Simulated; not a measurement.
**Lattice dynamics of P (Cmce, 4 atoms in the cell)**

Wanted: phonon frequencies of P (Cmce, 4 atoms in the cell) and what follows from them.

Main program and level: unnamed code; DFT PBEsol, scalar-relativistic, plane waves, PAW; PAW set soft_1.

**What experiment says.**

For P, orthorhombic black phosphorus (A17) (bulk, earlier literature), “Surface Structure Determination of Black Phosphorus Using Photoelectron Diffraction” (2015, arxiv:1511.02668) quotes earlier work: lattice constant a (bulk a) 3.313 Å [literature value (Cartz et al.) used as starting model]; lattice constant b (bulk b (stacking direction)) 10.473 Å [literature value (Cartz et al.) used as starting model]; lattice constant c (bulk c) 4.374 Å [literature value (Cartz et al.) used as starting model].

“Revisiting the Growth of Black Phosphorus in Sn-I Assisted Reactions” (2019, pmc:6362402) reports for P, orthorhombic black phosphorus, by Raman spectroscopy, 532 nm laser (bulk crystal grown by vapour transport with SnI4/Sn mineralizer): Raman mode (A_g^1) about 361 cm⁻¹; Raman mode (A_g^2) about 466 cm⁻¹.

## (1) Starting point

Symmetry: Cmce, No. 64, orthorhombic system. Conventional cell: a = 3.316 Å, b = 10.484 Å, c = 4.379 Å, α = 90.00°, β = 90.00°, γ = 90.00°. Nearest to P lie 3 P at 2.22 to 2.24 Å.

## (2) Bringing the structure to rest, k-mesh 10×10×8, smearing width 0.01 eV

The cell and atoms are relaxed, since residual forces and stress would shift the frequencies.

Input file input.yaml:

```yaml
crystal:
  lattice:
    - [1.6582, -5.242, 0.0]
    - [1.6582, 5.242, 0.0]
    - [0.0, 0.0, 4.3793]
  atoms:
    - { symbol: P, position: [0.89838, 0.10162, 0.08068] }
    - { symbol: P, position: [0.60162, 0.39838, 0.58068] }
    - { symbol: P, position: [0.10162, 0.89838, 0.91932] }
    - { symbol: P, position: [0.39838, 0.60162, 0.41932] }
kpoints:
  mp_grid: { grid: [10, 10, 8] }
hamiltonian:
  xc: pbesol
  pseudopotentials: { kind: paw, paw: { folder: soft_1 }, xc_functional: pbe }
scf:
  occupations: { method: gaussian, width: 0.01 }
output:
  forces: true
  stress: true
  eigenvalues: true
relax:
  adjacent_minimum: "off"
  f_tol: 0.005
  max_steps: 80
  cell: { stress_tol: 0.05 }
```

Started as:

```sh
$ dft run input.yaml --threads 8 --pin off --max-ram 15360MiB --backend cpu --events-out ev --progress --plain --runs-dir out
```

Numbers of over 12 decimals in the logs are rounded to 6 here.

Output:

```text
Engine: dft, aarch64-unknown-linux-gnu
Pseudopotentials: kind: paw
Pseudopotential: P, paw, valence charge 5, recommended cutoff 420 eV (normal), soft_1/P.paw
Functional definition: PBEsol
  exchange = pbesol_x
  correlation = pbesol_c
Crystal: 4 atoms, lattice volume = 76.132 Å³
Basis set: ecut = 420 eV, 1491 PW (Γ), exchange–correlation on 80×80×60 points (8 copies of the dense FFT grid, shifted against one another)
Bands: 14, of which v1, the nominal top of the filled ones, is band 10 counted from 1 (9 counted from 0)
Symmetry: 8 space group operations
Space group: Cmce (ITA 64), of the structure as read, at distance tolerance 4.2e-5 Å
k-points: 155 of 800
Non-local potential: P, projectors of the file, l = 0: 2, l = 1: 2, l = 2: 1
PAW form: soft (Blöchl's): semilocal exchange-correlation on the pseudo side does not see the compensation charge
PAW frozen core: P, regenerated for the run's functional, and the local potential with it (the file was generated under x = pbe(κ = 0.804, μ = 0.219515), c = pbe(β = 0.066725))
PAW one-centre angular grid: P, 110 points (default); XC on 64 Gauss nodes
Initial density: superposition of atomic densities (chi_scale 0.1, normalization cell)
Initial wavefunctions: pseudopotential atomic-orbital guess
Functional: x = pbesol(κ = 0.804, μ = 0.123457), c = pbesol(β = 0.046)
SCF iter   1: F=—  HF=-2960.326302 eV  |F-HF|=—  |Δ(HF+E_count)|=         —  Δρ=3.84e-2  dr2=7.11e-1  ethr=3.10e-3  ⟨swp⟩=8.0  Hψ=17448  notcnv=0
preconditioner: auto → none  [insulator: Δε(μ)=0.068 eV  Ē_g=8.964 eV  σ=0.010 eV  W_gap=1.00  n_scr=12 (ndim 8)  ℏωp=19.0 eV  f_vac=0.000  D(μ)=0.00/eV (n_scr^D=0)  ε∞_Penn≈5.5]
SCF iter   2: F=—  HF=-2960.159085 eV  |F-HF|=—  |Δ(HF+E_count)|=   1.67e-1  Δρ=1.77e-2  dr2=1.36e-1  ethr=3.10e-3  ⟨swp⟩=1.0  Hψ=3417  notcnv=0
SCF iter   3: F=—  HF=-2960.122207 eV  |F-HF|=—  |Δ(HF+E_count)|=   3.69e-2  Δρ=8.14e-4  dr2=5.03e-4  ethr=6.79e-4  ⟨swp⟩=2.7  Hψ=3538  notcnv=0
SCF iter   4: F=—  HF=-2960.122485 eV  |F-HF|=—  |Δ(HF+E_count)|=   2.79e-4  Δρ=3.67e-4  dr2=3.08e-4  ethr=2.51e-6  ⟨swp⟩=3.3  Hψ=5756  notcnv=0
SCF iter   5: F=—  HF=-2960.122402 eV  |F-HF|=—  |Δ(HF+E_count)|=   8.32e-5  Δρ=1.35e-4  dr2=9.97e-6  ethr=1.54e-6  ⟨swp⟩=2.0  Hψ=3228  notcnv=0
SCF iter   6: F=—  HF=-2960.122404 eV  |F-HF|=—  |Δ(HF+E_count)|=   2.42e-6  Δρ=2.82e-5  dr2=5.52e-7  ethr=4.99e-8  ⟨swp⟩=2.5  Hψ=3864  notcnv=0
SCF iter   7: F=-2960.122404 eV  HF=-2960.122404 eV  |F-HF|=8.25e-9  |Δ(HF+E_count)|=   4.66e-8  Δρ=5.10e-6  dr2=1.24e-8  ethr=5.00e-10  ⟨swp⟩=7.9  Hψ=12754  notcnv=0
SCF 1 converged in 7 iterations: F = -2960.122404 eV  dr2 = 1.24e-8
  greatest PAW one-centre occupation: 0.804 electrons in one spin orbital (limit 2), on the P atom at site 3 (counted from 0), in its partial waves of l = 0
[...]
Initial wavefunctions: pseudopotential atomic-orbital guess (no wavefunctions were taken with the density)
iter 1 solved again at ethr=7.07e-7 eV; its pass at ethr=3.10e-3 eV (dr2=1.41e-4 eV) is discarded
SCF iter   1: F=—  HF=-2960.143324 eV  |F-HF|=—  |Δ(HF+E_count)|=         —  Δρ=1.83e-5  dr2=2.32e-8  ethr=7.07e-7  ⟨swp⟩=3.7  Hψ=25200  notcnv=0
eigensolver tolerance schedule: the retry pair's looser diagonalisation over-reported the residual by 6101.08 of it (diagonalisation noise at an unbounded share of the residual, at the tolerance the schedule requests for it); recorded, not acted on — ethr = c·dr2/N_el stays at c = 1.0e-1
SCF iter   2: F=—  HF=-2960.143331 eV  |F-HF|=—  |Δ(HF+E_count)|=   6.90e-6  Δρ=9.29e-6  dr2=6.86e-9  ethr=1.16e-10  ⟨swp⟩=4.0  Hψ=5746  notcnv=0
SCF iter   3: F=—  HF=-2960.143331 eV  |F-HF|=—  |Δ(HF+E_count)|=   3.66e-8  Δρ=2.43e-6  dr2=3.89e-9  ethr=3.43e-11  ⟨swp⟩=2.6  Hψ=3755  notcnv=0
SCF iter   4: F=—  HF=-2960.143331 eV  |F-HF|=—  |Δ(HF+E_count)|=   1.12e-9  Δρ=3.41e-7  dr2=7.22e-11  ethr=1.94e-11  ⟨swp⟩=2.0  Hψ=3222  notcnv=0
iter 5 did not close the SCF: its close was put off for the readings that it lacked (scf_convergence_deferred on its scf_iter line)
SCF iter   5: F=-2960.143331 eV  HF=-2960.143331 eV  |F-HF|=7.73e-12  |Δ(HF+E_count)|=    0.00e0  Δρ=1.31e-7  dr2=1.32e-11  ethr=1.00e-12  ⟨swp⟩=2.5  Hψ=3260  notcnv=0
SCF iter   6: F=-2960.143331 eV  HF=-2960.143331 eV  |F-HF|=1.36e-12  |Δ(HF+E_count)|=  4.09e-12  Δρ=4.05e-8  dr2=5.53e-13  ethr=1.00e-12  ⟨swp⟩=4.4  Hψ=9777  notcnv=0
SCF 7 converged in 6 iterations: F = -2960.143331 eV  dr2 = 5.53e-13
relax step   7: F+E_penalty+E_count = -2960.14333066 eV  Δ(F+E_penalty+E_count) = +1.658e-4 eV  max|allowed force component| = 8.744e-4 eV/Å  Δτ_max = 0.0000 Å  P = -0.028 GPa  Ω = 71.771 Å³  stress off target by 3.72e-2 GPa  SCF on the basis re-selected at this cell (its energy is not comparable with the rows above)  (6 SCF iters)
basis re-selected at this cell: Δ(F+E_penalty+E_count) = +1.658e-4 eV, ΔP = -0.004 GPa vs the last step (what re-selecting the basis moved, of the pressure what is left beyond the Pulay correction that the steps carried, after the strain that the cell walked since its last selection, with what the two solves' SCF thresholds leave and, on support functions, any second-order correction that the steps lacked; it is no m [...]
SCF converged after 6 iterations
Free energy (F): -2960.143331 eV
Harris-Foulkes:  -2960.143331 eV  (|F-HF|=1.36e-12)
Internal energy: -2960.143312 eV  (E = F + TS)
E sigma→0 (E₀):  -2960.143321 eV
Entropy (-TS):   -0.000019 eV (-0.005 meV/atom)
Fermi energy:    8.258656 eV
--- Per-component energies (eV) ---
  E_band       = 29.330825
  E_kinetic    = 273.780776
  E_local      = -223.087180  (includes V_loc(G=0)·N_el)
  E_nonlocal   = 130.532282
  E_hartree    = 61.341609
  E_xc         = -288.328051
  E_vxc        = -243.894765  (∫ρ·V_xc dr)
  E_paw        = -2172.663590  (= ΣΔE_a)
  E_vpaw       = -30.683507  (= ΣTr[D̂ρ^β])
  E_aug_tail   = -0.000001  (compensation charges beyond the density's cutoff)
  E_ewald      = -741.903542
  E_core_change = 0.184385  (= ΣΔE_core)
  E_smearing   = -0.000019  (= −TS)
  E_closure    = -0.000000  (closes the sum)
  Σ components = -2960.143331   (vs F -2960.143331, Δ=0.00e0)
--- Forces (eV/Å), atoms counted from 1 ---
  atom   1  P      0.00000000     0.00030167     0.00087438
  atom   2  P      0.00000000    -0.00030167     0.00087438
  atom   3  P     -0.00000000    -0.00030167    -0.00087438
  atom   4  P     -0.00000000     0.00030167    -0.00087438
  max |Σ_I F_I| component: 0.00e0 eV/Å
--- Stress (GPa, compression-positive) ---
       -0.021603      -0.000000       0.000000
       -0.000000      -0.037208      -0.000000
        0.000000      -0.000000      -0.024279
  P = ⅓ Tr σ = -0.0277 GPa (-0.277 kbar)
--- Band table (eV; the first three rows and the last of 155) ---
  k-point 0: bands = [... 6 lower, 4.1758, 5.3341, 5.6334, 6.9150, 9.1723, 9.3786, 10.1034, 11.6196]
  k-point 1: bands = [... 6 lower, 4.2534, 5.6339, 6.2332, 6.3240, 9.2765, 10.0205, 10.0288, 11.2693]
  k-point 2: bands = [... 6 lower, 4.5289, 5.4449, 5.6008, 7.4492, 9.6353, 9.6593, 10.6780, 11.1132]
  k-point 154: bands = [... 6 lower, 5.7554, 5.7554, 6.9446, 6.9446, 9.5143, 9.5143, 10.8847, 10.8847]
--- Relaxed structure (6 steps of the walk, 6 accepted, 1 SCFs on fresh bases) ---
  F+E_penalty+E_count = -2960.14333066 eV   max|allowed force component| = 8.744e-4 eV/Å   (the final SCF, on the basis selected at the relaxed cell)
  cell:  # Å, volume = 71.7710 Å³
    - [1.659524, -5.157030, 1.708865541900679e-17]
    - [1.659524, 5.157030, -1.708865541900679e-17]
    - [0, -1.427629696231523e-17, 4.193107]
  atoms:
    - { symbol: P, position: [0.894903, 0.105097, 0.072829] }
    - { symbol: P, position: [0.605097, 0.394903, 0.572829] }
    - { symbol: P, position: [0.105097, 0.894903, 0.927171] }
    - { symbol: P, position: [0.394903, 0.605097, 0.427171] }
```

Elapsed: 11 s, on 8 threads of Arm Neoverse V1, shared host; peak memory 0.51 GiB; 81 s of CPU time.

The steps of the relaxation:

```csv
step,energy less that of the first step (eV),largest force component (eV/Å),pressure (GPa),volume (Å³)
1,0.0000,0.0779,-0.87,76.13
2,-0.0129,0.0831,0.45,72.35
3,-0.0184,0.0221,0.19,72.45
4,-0.0193,0.1179,-0.11,72.21
5,-0.0210,0.0128,0.03,71.82
6,-0.0211,0.0009,-0.02,71.77
7*,-0.0209,0.0009,-0.03,71.77
```

Relaxation steps marked * repeat the geometry before them on a plane-wave basis chosen anew for their cell, so energy and pressure can jump there.

The run keeps the 8 symmetry operations that it works with, so distortions that break them were not tested.

```csv
"conventional cell, symmetrised",before,after,change
a (Å),3.316,3.319,+0.1 %
b (Å),10.484,10.314,-1.6 %
c (Å),4.379,4.193,-4.3 %
volume (Å³/atom),19.03,17.94,-5.7 %
```

The atoms that moved most (Å, as changes of fractional coordinates times the final cell):

```csv
atom,dx,dy,dz,length
P4,0.000,0.036,0.033,0.049
P2,0.000,-0.036,-0.033,0.049
P1,0.000,0.036,-0.033,0.049
P3,0.000,-0.036,0.033,0.049
```

The relaxed structure:

```xyz
4
Lattice="1.6595 -5.1570 0.0000 1.6595 5.1570 0.0000 0.0000 0.0000 4.1931" Properties=species:S:1:pos:R:3 pbc="T T T"
P     1.6595   -4.0731    0.3054
P     1.6595   -1.0840    2.4019
P     1.6595    4.0731    3.8877
P     1.6595    1.0840    1.7912
```

Numbers from this step:

```
pressure          : -0.02770 GPa
volume per atom   : 17.94 Å³
gap on the k-mesh : 0 eV
```

In this step the volume went from 19.03 to 17.94 Å³/atom.

## (3) Bringing the structure to rest, k-mesh 16×16×12, smearing width 0.1 eV

The relaxation is repeated from its end, on the mesh and smearing that suit the cell and gap now reached.

input.yaml, the sections that differ from step 2:

```yaml
crystal:
  lattice:
    - [1.6595244937, -5.1570304991, 0.0]
    - [1.6595244937, 5.1570304991, 0.0]
    - [0.0, 0.0, 4.1931067775]
  atoms:
    - { symbol: P, position: [0.8949032458, 0.1050967542, 0.0728291979] }
    - { symbol: P, position: [0.6050967542, 0.3949032458, 0.5728291979] }
    - { symbol: P, position: [0.1050967542, 0.8949032458, 0.9271708021] }
    - { symbol: P, position: [0.3949032458, 0.6050967542, 0.4271708021] }
kpoints:
  mp_grid: { grid: [16, 16, 12] }
scf:
  occupations: { method: gaussian, width: 0.1 }
output:
  forces: true
  stress: true
  eigenvalues: true
  write_density: true
  write_potential: true
  elf: true
  volumetric_format: npy
# hamiltonian, relax: as in step 2
```

Output:

```text
[...]
Crystal: 4 atoms, lattice volume = 71.771 Å³
Basis set: ecut = 420 eV, 1403 PW (Γ), exchange–correlation on 80×80×60 points (8 copies of the dense FFT grid, shifted against one another)
Bands: 14, of which v1, the nominal top of the filled ones, is band 10 counted from 1 (9 counted from 0)
Symmetry: 8 space group operations
[...]
k-points: 511 of 3072
[...]
--- Relaxed structure (2 steps of the walk, 2 accepted, 1 SCFs on fresh bases) ---
[...]
cell:  # Å, volume = 71.5848 Å³
    - [1.658162, -5.144246, 0.0]
    - [1.658162, 5.144246, 0.0]
    - [0.0, 0.0, 4.196063]
  atoms:
    - { symbol: P, position: [0.894653, 0.105347, 0.072777] }
    - { symbol: P, position: [0.605347, 0.394653, 0.572777] }
    - { symbol: P, position: [0.105347, 0.894653, 0.927223] }
    - { symbol: P, position: [0.394653, 0.605347, 0.427223] }
[key lines of the parts left out:]
SCF converged after 5 iterations
Free energy (F): -2960.144186 eV
Fermi energy:    8.254317 eV
P = ⅓ Tr σ = 0.0200 GPa (0.200 kbar)
```

Wall time 16 s (8 threads); peak memory 0.8 GiB; 2 min of CPU time.

Step by step:

```csv
step,energy less that of the first step (eV),largest force component (eV/Å),pressure (GPa),volume (Å³)
1,0.0000,0.0045,-0.05,71.77
2,-0.0001,0.0044,0.02,71.58
3*,0.0000,0.0044,0.02,71.58
```

Relaxation steps marked * repeat the geometry before them on a plane-wave basis chosen anew for their cell, so energy and pressure can jump there.

The run keeps the 8 symmetry operations that it works with, so distortions that break them were not tested.

```csv
"conventional cell, symmetrised",before,after,change
a (Å),3.319,3.316,-0.1 %
b (Å),10.314,10.288,-0.2 %
c (Å),4.193,4.196,+0.1 %
volume (Å³/atom),17.94,17.90,-0.3 %
```

Final coordinates:

```cif
data_structure
_symmetry_space_group_name_H-M 'P 1'
_symmetry_Int_Tables_number 1
_cell_length_a 5.4049
_cell_length_b 5.4049
_cell_length_c 4.1961
_cell_angle_alpha 90.000
_cell_angle_beta 90.000
_cell_angle_gamma 144.268
_cell_volume 71.58
loop_
_atom_site_label
_atom_site_type_symbol
_atom_site_fract_x
_atom_site_fract_y
_atom_site_fract_z
_atom_site_occupancy
P1 P 0.89465 0.10535 0.07278 1
P2 P 0.60535 0.39465 0.57278 1
P3 P 0.10535 0.89465 0.92722 1
P4 P 0.39465 0.60535 0.42722 1
```

This step gave:

```
pressure        : 0.02004 GPa
volume per atom : 17.90 Å³
```

In this step the volume went from 17.94 to 17.90 Å³/atom.

## (4) Tight relaxation

Phonons need a cell at rest on their own settings, so the relaxation is repeated with tight tolerances on forces and stress, using the mesh and the filling of the phonon run that follows.

Input file input.yaml:

```yaml
crystal:
  lattice:
    - [1.6581618615, -5.1442455529, 0.0]
    - [1.6581618615, 5.1442455529, 0.0]
    - [0.0, 0.0, 4.196063002]
  atoms:
    - { symbol: P, position: [0.8946527198, 0.1053472802, 0.0727768847] }
    - { symbol: P, position: [0.6053472802, 0.3946527198, 0.5727768847] }
    - { symbol: P, position: [0.1053472802, 0.8946527198, 0.9272231153] }
    - { symbol: P, position: [0.3946527198, 0.6053472802, 0.4272231153] }
kpoints:
  mp_grid: { grid: [16, 16, 12] }
hamiltonian:
  xc: pbesol
  pseudopotentials: { kind: paw, paw: { folder: soft_1 }, xc_functional: pbe }
scf:
  occupations: { method: methfessel_paxton, width: 0.2 }
output:
  forces: true
  stress: true
  eigenvalues: true
relax:
  adjacent_minimum: "off"
  f_tol: 0.001
  max_steps: 60
  cell: { stress_tol: 0.01 }
```

Output:

```text
[...]
Crystal: 4 atoms, lattice volume = 71.585 Å³
Basis set: ecut = 420 eV, 1387 PW (Γ), exchange–correlation on 80×80×60 points (8 copies of the dense FFT grid, shifted against one another)
Bands: 14, of which v1, the nominal top of the filled ones, is band 10 counted from 1 (9 counted from 0)
Symmetry: 8 space group operations
[...]
k-points: 511 of 3072
[...]
--- Relaxed structure (5 steps of the walk, 5 accepted, 1 SCFs on fresh bases) ---
[...]
cell:  # Å, volume = 71.7624 Å³
    - [1.658292, -5.150524, 0.0]
    - [1.658292, 5.150524, 0.0]
    - [0.0, 0.0, 4.201018]
  atoms:
    - { symbol: P, position: [0.894843, 0.105157, 0.073065] }
    - { symbol: P, position: [0.605157, 0.394843, 0.573065] }
    - { symbol: P, position: [0.105157, 0.894843, 0.926935] }
    - { symbol: P, position: [0.394843, 0.605157, 0.426935] }
[key lines of the parts left out:]
SCF converged after 5 iterations
Free energy (F): -2960.143609 eV
Fermi energy:    8.228132 eV
P = ⅓ Tr σ = -0.0005 GPa (-0.005 kbar)
```

Run time: 25 s. Hardware: 8 threads; peak memory 0.8 GiB.

Relaxation path:

```csv
step,energy less that of the first step (eV),largest force component (eV/Å),pressure (GPa),volume (Å³)
1,0.0000,0.0066,0.03,71.58
2,0.0000,0.0030,-0.04,71.80
3,0.0000,0.0014,-0.01,71.73
4,0.0000,0.0015,0.00,71.76
5,0.0000,0.0002,0.00,71.76
6*,0.0000,0.0002,0.00,71.76
```

Relaxation steps marked * repeat the geometry before them on a plane-wave basis chosen anew for their cell, so energy and pressure can jump there.

Forces are held to the 8 operations that the run works with; a distortion that breaks them can't arise in this run.

```csv
"conventional cell, symmetrised",before,after,change
a (Å),3.316,3.317,+0.0 %
b (Å),10.288,10.301,+0.1 %
c (Å),4.196,4.201,+0.1 %
volume (Å³/atom),17.90,17.94,+0.2 %
```

Numbers from this step:

| Item | Value |
| --- | --- |
| pressure | -4.63e-4 GPa |
| volume per atom | 17.94 Å³ |

The largest force component left is 0.23 meV/Å and the pressure is 0.000 GPa, within the tolerances set. The cell now holds 17.94 Å³/atom.

(Continued in part 2 of 2.)

[Logs are printed without paths, hosts, clocks, repeated set-up lines and the standing remarks that a program may print on its own settings, such as how far it seeks lower states.]

[Hosts, paths, dates, database ids (printed as entryN), source tags and the programs' standing remarks are cut or masked in the printed files.]
